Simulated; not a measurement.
# Starting-point dependence of the GW gap of SbSI (Pna2_1)

How much of the starting functional survives in the G0W0 gap of SbSI (Pna2_1)?

Main program and level: unnamed code; G0W0 on several functionals, plane waves, PAW.

In doubt: masses and optical values from hybrid runs of this build are listed as unsure (steps 3, 4), which bears on the screening that GW takes from such a start.

## 1. Set-up

It takes space group Pna2_1 (No. 33, orthorhombic). The conventional cell has a = 9.151 Å, b = 10.703 Å, c = 4.143 Å, α = 90.00°, β = 90.00°, γ = 90.00°. Nearest to Sb lie 3 S at 2.49 to 2.78 Å and 2 I at 3.07 to 3.18 Å. S has 3 Sb at 2.49 to 2.78 Å nearest. I has 2 Sb at 3.07 to 3.18 Å nearest. Farther neighbours and most contacts between anions are not listed.

The cell and positions are those that the Materials Project relaxed with its own functionals (PBE, PBE+U or r2SCAN), kept fixed. Spin-orbit coupling is left out unless a step names it. The default PAW set here is soft_2. Its files were made with PBE.

## 2. G0W0 on LDA

G0W0 replaces the xc potential by the self-energy, built once from these orbitals. Only a window of levels is corrected, while the sums run over the empty bands that the input names.

This step: G0W0 on LDA, plane waves, PAW.

input.yaml

```yaml
crystal:
  lattice:
    - [9.150549, 0.0, 0.0]
    - [0.0, 10.702902, 0.0]
    - [0.0, 0.0, 4.14322]
  atoms:
    - { symbol: Sb, position: [0.604376, 0.377816, 0.281016] }
    - { symbol: Sb, position: [0.395624, 0.622184, 0.781016] }
    - { symbol: Sb, position: [0.895624, 0.877816, 0.781016] }
    - { symbol: Sb, position: [0.104376, 0.122184, 0.281016] }
    - { symbol: S, position: [0.350023, 0.459803, 0.267326] }
    - { symbol: S, position: [0.649977, 0.540197, 0.767326] }
    - { symbol: S, position: [0.149977, 0.959803, 0.767326] }
    - { symbol: S, position: [0.850023, 0.040197, 0.267326] }
    - { symbol: I, position: [0.009848, 0.68223, 0.260958] }
    - { symbol: I, position: [0.990152, 0.31777, 0.760958] }
    - { symbol: I, position: [0.490152, 0.18223, 0.760958] }
    - { symbol: I, position: [0.509848, 0.81777, 0.260958] }
kpoints:
  mp_grid: { grid: [2, 2, 4] }
hamiltonian:
  xc: lda
scf:
  occupations: { method: fixed }
gw:
  n_empty_bands: 428
  ecut_chi: 60
  qp_bands: [v4, c4]
  qp_kpoints: band_edges
  screening: { model: contour_deformation }
```

On the command line:

```console
> dft run input.yaml --threads 24 --pin off --max-ram 82944MiB --backend cuda --events-out ev --progress --plain --runs-dir out --devices 1 --max-vram 78GiB
```

Numbers of over 12 decimals in the logs are rounded to 6 here.

What it wrote:

```text
GPUs: using 1 of 1 available (devices: 1).
Engine: dft, aarch64-unknown-linux-gnu
Pseudopotentials: kind: paw
Pseudopotential: Sb, paw, valence charge 15, recommended cutoff 420 eV (normal), Sb.paw
Pseudopotential: S, paw, valence charge 6, recommended cutoff 420 eV (normal), S.paw
Pseudopotential: I, paw, valence charge 17, recommended cutoff 420 eV (normal), I.paw
Functional definition: SPW92
  exchange = slater_x
  correlation = pw_c
[...]
Crystal: 12 atoms, lattice volume = 405.776 Å³
Basis set: ecut = 420 eV, 7949 PW (Γ)
Bands: 92, of which v1, the nominal top of the filled ones, is band 76 counted from 1 (75 counted from 0)
Symmetry: 4 space group operations
Space group: Pna21 (ITA 33), of the structure as read, at distance tolerance 7.4e-5 Å
k-points: 12 of 16 (time reversal used)
Non-local potential: Sb, projectors of the file, l = 0: 2, l = 1: 2, l = 2: 2, l = 3: 2
Non-local potential: S, projectors of the file, l = 0: 2, l = 1: 2, l = 2: 2
Non-local potential: I, projectors of the file, l = 0: 2, l = 1: 2, l = 2: 2, l = 3: 2
PAW form: soft (Blöchl's): semilocal exchange-correlation on the pseudo side does not see the compensation charge
PAW frozen core: Sb, regenerated for the run's functional, and the local potential with it (the file was generated under x = pbe(κ = 0.804, μ = 0.219515), c = pbe(β = 0.066725))
PAW frozen core: S, regenerated for the run's functional, and the local potential with it (the file was generated under x = pbe(κ = 0.804, μ = 0.219515), c = pbe(β = 0.066725))
PAW frozen core: I, regenerated for the run's functional, and the local potential with it (the file was generated under x = pbe(κ = 0.804, μ = 0.219515), c = pbe(β = 0.066725))
PAW one-centre angular grid: Sb, 590 points (default); XC on 64 Gauss nodes
PAW one-centre angular grid: S, 110 points (default); XC on 64 Gauss nodes
PAW one-centre angular grid: I, 590 points (default); XC on 64 Gauss nodes
Initial density: superposition of atomic densities (neutral atoms: chi_scale 0, normalization atom), corrected by the library's trained network
Initial wavefunctions: pseudopotential atomic-orbital guess
[...]
Functional: x = slater, c = lda
SCF iter   1: F=—  HF=-58248.107468 eV  |F-HF|=—  |Δ(HF+E_count)|=         —  Δρ=5.38e-3  dr2=1.19e-1  ethr=1.77e-3  ⟨swp⟩=5.2  Hψ=3619  notcnv=0  defer=161
preconditioner: auto → Resta (q_TF=auto, 2.316 Å⁻¹)  ε∞=4.2  [insulator: Δε(μ)=1.591 eV  Ē_g=8.726 eV  n_scr=82 (ndim 8)  ℏωp=15.6 eV  f_vac=0.065  ε∞_Penn≈4.2]
SCF iter   2: F=—  HF=-58248.073312 eV  |F-HF|=—  |Δ(HF+E_count)|=   3.42e-2  Δρ=2.70e-3  dr2=1.46e-2  ethr=7.82e-5  ⟨swp⟩=2.2  Hψ=1959  notcnv=0  defer=168
SCF iter   3: F=—  HF=-58248.069725 eV  |F-HF|=—  |Δ(HF+E_count)|=   3.59e-3  Δρ=7.44e-4  dr2=2.28e-3  ethr=9.60e-6  ⟨swp⟩=2.3  Hψ=1699  notcnv=0  defer=166
SCF iter   4: F=—  HF=-58248.069466 eV  |F-HF|=—  |Δ(HF+E_count)|=   2.60e-4  Δρ=1.95e-4  dr2=1.91e-4  ethr=1.50e-6  ⟨swp⟩=2.0  Hψ=1270  notcnv=0  defer=166
SCF iter   5: F=—  HF=-58248.069486 eV  |F-HF|=—  |Δ(HF+E_count)|=   2.01e-5  Δρ=4.04e-5  dr2=1.29e-5  ethr=1.26e-7  ⟨swp⟩=2.4  Hψ=1562  notcnv=0  defer=161
SCF iter   6: F=—  HF=-58248.069487 eV  |F-HF|=—  |Δ(HF+E_count)|=   1.26e-6  Δρ=1.56e-5  dr2=1.64e-6  ethr=8.50e-9  ⟨swp⟩=2.0  Hψ=1664  notcnv=0  defer=150
SCF iter   7: F=—  HF=-58248.069487 eV  |F-HF|=—  |Δ(HF+E_count)|=   2.04e-7  Δρ=3.54e-6  dr2=1.11e-7  ethr=1.08e-9  ⟨swp⟩=2.0  Hψ=1664  notcnv=0  defer=150
SCF iter   8: F=-58248.069487 eV  HF=-58248.069487 eV  |F-HF|=7.20e-10  |Δ(HF+E_count)|=  1.24e-10  Δρ=9.26e-7  dr2=6.82e-9  ethr=6.58e-11  ⟨swp⟩=15.5  Hψ=5062  notcnv=0
SCF 1 converged in 8 iterations: F = -58248.069487 eV  dr2 = 6.82e-9
  greatest PAW one-centre occupation: 1.000 electrons in one spin orbital (limit 2), on the I atom at site 11 (counted from 0), in its partial waves of l = 2
[...]
NSCF: frozen V_eff on 12 k-points
[...]
SCF converged after 8 iterations
[...]
3    80      7.0201    -9.1802    -3.4084   -13.3228  0.7570     7.7668     7.7543  root
     4    73      4.4698   -16.8680     1.8781   -14.9524  0.7309     4.4324     4.4324  root
     4    74      4.4698   -16.8680     1.8781   -14.9524  0.7309     4.4324     4.4324  root
     4    75      4.5268   -16.6955     1.7188   -14.9601  0.7341     4.5103     4.5103  root
     4    76      4.5268   -16.6955     1.7188   -14.9601  0.7341     4.5103     4.5103  root
     4    77      7.1132    -9.4814    -3.3465   -13.5525  0.7564     7.8498     7.8377  root
     4    78      7.1132    -9.4814    -3.3465   -13.5525  0.7564     7.8498     7.8377  root
     4    79      7.3872   -10.0268    -3.3319   -14.1380  0.7527     8.1816     8.1665  root
     4    80      7.3872   -10.0268    -3.3319   -14.1380  0.7527     8.1816     8.1665  root
     5    73      4.3143   -17.1684     2.4725   -14.4753  0.7204     4.0920     4.0936  root
     5    74      4.3143   -17.1684     2.4725   -14.4753  0.7204     4.0920     4.0936  root
     5    75      4.6474   -17.0714     1.8625   -15.1550  0.7346     4.5935     4.5936  root
     5    76      4.6474   -17.0714     1.8625   -15.1550  0.7346     4.5935     4.5936  root
     5    77      7.2596    -8.8452    -3.4586   -13.0146  0.7618     7.9818     7.9704  root
     5    78      7.2596    -8.8452    -3.4586   -13.0146  0.7618     7.9818     7.9704  root
     5    79      7.3221    -9.1768    -3.3116   -13.1819  0.7552     8.0268     8.0155  root
     5    80      7.3221    -9.1768    -3.3116   -13.1819  0.7552     8.0268     8.0155  root
     6    73      4.3433   -17.3787     2.2152   -15.0645  0.7258     4.2441     4.2443  root
     6    74      4.3433   -17.3787     2.2152   -15.0645  0.7258     4.2441     4.2443  root
     6    75      4.7574   -17.1497     2.0081   -15.0547  0.7324     4.6703     4.6705  root
     6    76      4.7574   -17.1497     2.0081   -15.0547  0.7324     4.6703     4.6705  root
     6    77      6.9214    -9.0562    -3.4522   -13.2429  0.7587     7.6680     7.6559  root
     6    78      6.9214    -9.0562    -3.4522   -13.2429  0.7587     7.6680     7.6559  root
     6    79      6.9515   -10.2162    -3.1754   -14.1494  0.7571     7.7230     7.7094  root
[...]
11    73      4.3999   -16.9110     2.0783   -14.7134  0.7283     4.2803     4.2807  root
    11    74      4.3999   -16.9110     2.0783   -14.7134  0.7283     4.2803     4.2807  root
    11    75      4.4065   -16.9143     2.0959   -14.6916  0.7282     4.2792     4.2796  root
    11    76      4.4065   -16.9143     2.0959   -14.6916  0.7282     4.2792     4.2796  root
    11    77      7.3528    -9.3503    -3.3761   -13.4586  0.7556     8.0977     8.0849  root
    11    78      7.3528    -9.3503    -3.3761   -13.4586  0.7556     8.0977     8.0849  root
    11    79      7.4092    -9.3569    -3.3937   -13.4842  0.7549     8.1558     8.1427  root
    11    80      7.4092    -9.3569    -3.3937   -13.4842  0.7549     8.1558     8.1427  root
```

Run time: 12 s. Hardware: 1 × NVIDIA GB200 (shared by 2 runs) with 24 threads of Arm Neoverse V2, shared host; peak memory 2.9 GiB.

This step gave:

```yaml
bands_summed: 504
rpa_eps_infinity_on_this_mesh_eigenvalues: 5.169, 8.100, 12.37
plane_waves_in_the_screening_matrix: 443
q_points_in_the_mesh: 16
g0w0_gap_on_the_mesh: 2.405 eV
k_of_the_valence_top: 0, 0, 0.25
k_of_the_conduction_bottom: -0.5, -0.5, 0
starting_gap_on_the_mesh: 1.633 eV
z_at_the_valence_top: 0.7370
z_at_the_conduction_bottom: 0.7674
least_direct_g0w0_gap_on_the_computed_points: 2.475 eV
```

The gap on the mesh goes from 1.63 eV to 2.40 eV, a correction of +0.77 eV, though a band edge has moved to another state.

## 3. G0W0 on HSE06

One-shot GW remembers its start. Another functional's orbitals and levels show by how much.

This step: G0W0 on HSE06, plane waves, PAW.

input.yaml: that of step 2 with these lines changed.

```diff
@@ -21,3 +21,3 @@
 hamiltonian:
-  xc: lda
+  xc: hse06
 scf:
```

What it wrote:

```text
GPUs: using 1 of 1 available (devices: 1).
[...]
davidson cushion auto → on  (no smearing: the cushion is to keep the highest requested band from converging to the state above it; pin scf.eigensolver.cushion to override)
[...]
Crystal: 12 atoms, lattice volume = 405.776 Å³
Basis set: ecut = 420 eV, 7949 PW (Γ)
Bands: 92, of which v1, the nominal top of the filled ones, is band 76 counted from 1 (75 counted from 0)
[... 1 set-up line as in the run before ...]
[...]
k-points: 12 of 16 (time reversal used)
[...]
SCF iter   1: F=—  HF=-59601.643365 eV  |F-HF|=—  |Δ(HF+E_count)|=         —  Δρ=1.27e-3  dr2=6.61e-3  ethr=1.77e-3  ⟨swp⟩=11.6  Hψ=4878  notcnv=0
[...]
SCF iter   2: F=—  HF=-59601.649252 eV  |F-HF|=—  |Δ(HF+E_count)|=   5.89e-3  Δρ=7.43e-4  dr2=4.00e-3  ethr=4.35e-6  ⟨swp⟩=6.7  Hψ=4044  notcnv=0  defer=3
[...]
SCF iter   4: F=-59601.649780 eV  HF=-59601.649677 eV  |F-HF|=1.02e-4  |Δ(HF+E_count)|=   4.80e-4  Δρ=1.96e-4  dr2=1.21e-4  ethr=5.63e-7  ⟨swp⟩=3.4  Hψ=2730  notcnv=0
SCF 1 stopped early in 4 iterations: F = -59601.649780 eV  dr2 = 1.21e-4
[...]
Exchange kernel: α = 0.2500, screened, ω = 0.2079 Å⁻¹, Wigner–Seitz truncation, v(0) = 1042.2880 eV·Å³, q-mesh 2×2×4, nearest image of the exchange supercell L = 16.57 Å, pair-density grid 40×48×20, without the augmentation charges, whose exchange is taken in its separable form by FFT convolution over the k-point mesh (sized by the pseudopotential files, 64×72×30 at the most), smooth part of the exact exchange by density-matrix convolution in up to 9.53 GiB of GPU memory as planned if the GPU has room (build and FFT work areas not counted)
Frozen-core exchange: fock
[...]
hybrid outer 1: dexx = +3.534e-2 eV, tail = 2.19e-4 eV
[...]
SCF 3 converged in 4 iterations: F = -59638.931971 eV  dr2 = 2.79e-8
hybrid outer 2: dexx = +3.363e-6 eV, tail = 9.81e-8 eV, Δε = 3.17e-3 eV (about 1.12e-4 eV left of the loop's levels)
[...]
3    80      7.6060    -8.7529    -3.2544   -12.3983  0.7892     7.9992     7.9970  root
     4    73      4.2289   -16.8531     1.7553   -15.1706  0.7683     4.3016     4.3017  root
     4    74      4.2289   -16.8531     1.7553   -15.1706  0.7683     4.3016     4.3017  root
     4    75      4.3208   -16.7159     1.6017   -15.1785  0.7715     4.3851     4.3852  root
     4    76      4.3208   -16.7159     1.6017   -15.1785  0.7715     4.3851     4.3852  root
     4    77      7.7064    -9.1225    -3.1979   -12.7129  0.7888     8.1010     8.0988  root
     4    78      7.7064    -9.1225    -3.1979   -12.7129  0.7888     8.1010     8.0988  root
     4    79      7.9629    -9.5340    -3.1807   -13.1687  0.7864     8.4198     8.4168  root
[...]
11    77      7.9523    -8.9852    -3.1977   -12.5786  0.7884     8.3503     8.3481  root
    11    78      7.9523    -8.9852    -3.1977   -12.5786  0.7884     8.3503     8.3481  root
    11    79      8.0094    -8.9928    -3.2094   -12.5997  0.7878     8.4091     8.4068  root
    11    80      8.0094    -8.9928    -3.2094   -12.5997  0.7878     8.4091     8.4068  root
```

Elapsed: 45 s, on 1 × NVIDIA GB200 (shared by 2 runs) with 24 threads; peak memory 3.7 GiB; 2.6 min of CPU time.

This step gave:

| Quantity | Value |
| --- | --- |
| bands summed | 504 |
| RPA ε∞ on this mesh (eigenvalues) | 4.044, 5.877, 8.514 |
| plane waves in the screening matrix | 443 |
| q-points in the mesh | 16 |
| G0W0 gap on the mesh | 2.756 eV |
| k of the valence top | 0, 0, 0.25 |
| k of the conduction bottom | -0.5, -0.5, 0 |
| starting gap on the mesh | 2.468 eV |
| Z at the valence top | 0.7731 |
| Z at the conduction bottom | 0.7973 |
| least direct G0W0 gap on the computed points | 2.850 eV |

Against the run with 2×2×4 mesh, 428 empty bands, screening to 60 eV on LDA, the gap moves by +0.35 eV, while the start moved by +0.84 eV.

## 4. G0W0 on PBE0

This step: G0W0 on PBE0, plane waves, PAW.

input.yaml: that of step 3 with these lines changed.

```diff
@@ -21,3 +21,3 @@
 hamiltonian:
-  xc: hse06
+  xc: pbe0
 scf:
```

What it wrote:

```text
GPUs: using 1 of 1 available (devices: 1).
[...]
Crystal: 12 atoms, lattice volume = 405.776 Å³
Basis set: ecut = 420 eV, 7949 PW (Γ)
Bands: 92, of which v1, the nominal top of the filled ones, is band 76 counted from 1 (75 counted from 0)
[... 1 set-up line as in the run before ...]
[...]
k-points: 12 of 16 (time reversal used)
[...]
4    77      8.0386    -9.0778    -3.1048   -12.3437  0.8055     8.1999     8.1995  root
     4    78      8.0386    -9.0778    -3.1048   -12.3437  0.8055     8.1999     8.1995  root
     4    79      8.2949    -9.4975    -3.0848   -12.8072  0.8035     8.5204     8.5198  root
[...]
11    77      8.2833    -8.9443    -3.0998   -12.2114  0.8053     8.4509     8.4505  root
    11    78      8.2833    -8.9443    -3.0998   -12.2114  0.8053     8.4509     8.4505  root
    11    79      8.3419    -8.9520    -3.1100   -12.2304  0.8047     8.5106     8.5102  root
    11    80      8.3419    -8.9520    -3.1100   -12.2304  0.8047     8.5106     8.5102  root
```

It took 44 s on 1 × NVIDIA GB200 (shared by 2 runs) with 24 threads; peak memory 3.7 GiB.

This step gave:

```yaml
bands_summed: 504
rpa_eps_infinity_on_this_mesh_eigenvalues: 3.738, 5.270, 7.335
plane_waves_in_the_screening_matrix: 443
g0w0_gap_on_the_mesh: 2.947 eV
k_of_the_valence_top: 0, 0, 0.25
k_of_the_conduction_bottom: -0.5, -0.5, 0
starting_gap_on_the_mesh: 3.116 eV
least_direct_g0w0_gap_on_the_computed_points: 3.047 eV
```

Against the run with 2×2×4 mesh, 428 empty bands, screening to 60 eV on HSE06, the gap moves by +0.19 eV, while the start moved by +0.65 eV.

## 5. Side by side

All on the 2×2×4 mesh with 428 empty bands and screening to 60 eV. Times are wall times on 1 × NVIDIA GB200 (shared by 2 runs) with 24 threads of Arm Neoverse V2, shared host, good to a factor of about two.

```
start  starting gap (eV)  shift (eV)  G0W0 gap (eV)  RPA ε∞ (harmonic mean)  Z (valence, conduction)  time
  LDA               1.63       +0.77           2.40                    7.54               0.74, 0.77  12 s
HSE06               2.47       +0.29           2.76                    5.61               0.77, 0.80  45 s
 PBE0               3.12       −0.17           2.95                    5.05               0.79, 0.81  44 s
```

How the two edges are built up, in eV (the quasiparticle level is the starting level plus Σx plus Σc less Vxc):

```
  run               edge  start      Σx     Σc     Vxc     Z    QP
  LDA        valence top   4.71  -16.99   1.68  -15.32  0.74  4.71
  LDA  conduction bottom   6.39   -9.28  -3.22  -13.22  0.77  7.12
HSE06        valence top   4.51  -17.04   1.61  -15.52  0.77  4.60
HSE06  conduction bottom   6.98   -8.91  -3.11  -12.39  0.80  7.36
 PBE0        valence top   4.18  -17.05   1.53  -15.85  0.79  4.50
 PBE0  conduction bottom   7.29   -8.88  -3.03  -12.06  0.81  7.45
```

For a hybrid start, Vxc holds its share of exact exchange. Where G0W0 reorders the edges (LDA), the two states listed lie further apart at the start than the starting gap.

## 6. What came out

```
G0W0@LDA     : 2.40 eV (start 1.63 eV)
G0W0@HSE06   : 2.76 eV (start 2.47 eV)
G0W0@PBE0    : 2.95 eV (start 3.12 eV)
known limits : not at the basis limit; no spin-orbit coupling; coarse k mesh
```

What this shows: The starting gaps span 1.48 eV and the G0W0 gaps 0.54 eV. Between LDA and PBE0, 0.54 eV of the 1.48 eV survives, 37 %. PBE0 screens less than LDA (ε∞ 5.05 against 7.54). Of the 0.54 eV by which its G0W0 gap is higher, the correlation part gives +0.34 eV, and exchange with the one-particle terms, which follow the orbitals, +0.20 eV. On PBE0 the correction is negative: that start lies above its own G0W0 value. The smallest correction, −0.17 eV, is on PBE0, the start nearest to reproducing itself. Bands and cutoff are finite, so the gap is not at the basis limit. The miss can reach some tenths of an eV and take either sign; the mesh is an error of its own. The 2×2×4 mesh is coarse for this cell (its supercell is 17 Å along the shortest edge). The RPA ε∞ on it, from the LDA start, is 5.17, 8.10 and 12.37; such meshes misread the long-range screening, most where the gap is narrow. The program warns that the mesh is coarse for exact exchange, which bears on the hybrid start's gap. The many-body steps are scalar-relativistic: spin-orbit coupling is not in them.

[Paths, hosts, dates, memory and timing lines, banners, echoed tables and standing remarks are left out of the program output.]

[Logs are printed without paths, hosts, clocks, repeated set-up lines and the standing remarks that a program may print on its own settings, such as how far it seeks lower states.]

[Runs of the session that timed out or met a known fault of the program may be left out.]

[Cells called generated may have been cut or substituted from an entry of the Crystallography Open Database or the Materials Project.]

[Hosts, paths, dates, database ids (printed as entryN), source tags and the programs' standing remarks are cut or masked in the printed files.]
